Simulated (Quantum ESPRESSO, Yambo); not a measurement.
Two runs on KI (Fm-3m).

Symmetry: Fm-3m, No. 225, cubic system. Conventional cell: a = 7.066 Å, b = 7.066 Å, c = 7.066 Å, α = 90.00°, β = 90.00°, γ = 90.00°. Nearest to K lie 6 I at 3.53 Å. Nearest to I lie 6 K at 3.53 Å. Farther neighbours and most contacts between anions are not listed.

```cif
data_structure
_symmetry_space_group_name_H-M 'P 1'
_symmetry_Int_Tables_number 1
_cell_length_a 4.9961
_cell_length_b 4.9961
_cell_length_c 4.9961
_cell_angle_alpha 60.000
_cell_angle_beta 60.000
_cell_angle_gamma 60.000
_cell_volume 88.18
loop_
_atom_site_label
_atom_site_type_symbol
_atom_site_fract_x
_atom_site_fract_y
_atom_site_fract_z
_atom_site_occupancy
K1 K 0.00000 0.00000 0.00000 1
I2 I 0.50000 0.50000 0.50000 1
```

The cell and positions come from the Crystallography Open Database and are kept as given unless a step says otherwise. Spin-orbit coupling is left out unless a run names it.

The first (Yambo, G0W0 on PBE, norm-conserving files, 4×4×4 mesh, 147 bands, screening to 149.7 eV, Godby-Needs plasmon pole) moved the gap on the mesh from 3.97 eV to 6.02 eV.

Question: What gap does the second give (Yambo, evGW0 on PBE, norm-conserving files, 4×4×4 mesh, 147 bands, screening to 149.7 eV, Godby-Needs plasmon pole, carried to self-consistency)?

6.20 eV, that is +0.18 eV from the first. Updating the levels in G widens the gap a little.

The many-body steps are scalar-relativistic: spin-orbit coupling is not in them.

Measured cost of this study's runs, whether or not they are used above (PBE, KI, 2 atoms, cutoff 76 Ry), all on 16 MPI ranks of Intel Xeon 6975P-C (Granite Rapids), shared host:

| program | run | k-mesh | bands | wall time |
| --- | --- | --- | --- | --- |
| Quantum ESPRESSO's pw.x | SCF | 6×6×6 | – | 4.9 s |
| Quantum ESPRESSO's pw.x | states at fixed density | 4×4×4 | 147 | 6.1 s |

Each time is that of one step. Some steps read the files of earlier runs, which need not all be listed here.

[Paths, hosts, dates, memory and timing lines, banners, echoed tables and standing remarks are left out of the program output.]

[Logs are printed without paths, hosts, clocks, repeated set-up lines and the standing remarks that a program may print on its own settings, such as how far it seeks lower states.]

[Runs of the session that timed out or met a known fault of the program may be left out.]

[Hosts, paths, dates, database ids (printed as entryN), source tags and the programs' standing remarks are cut or masked in the printed files.]

[This study's Quantum ESPRESSO runs used version 7.5.]
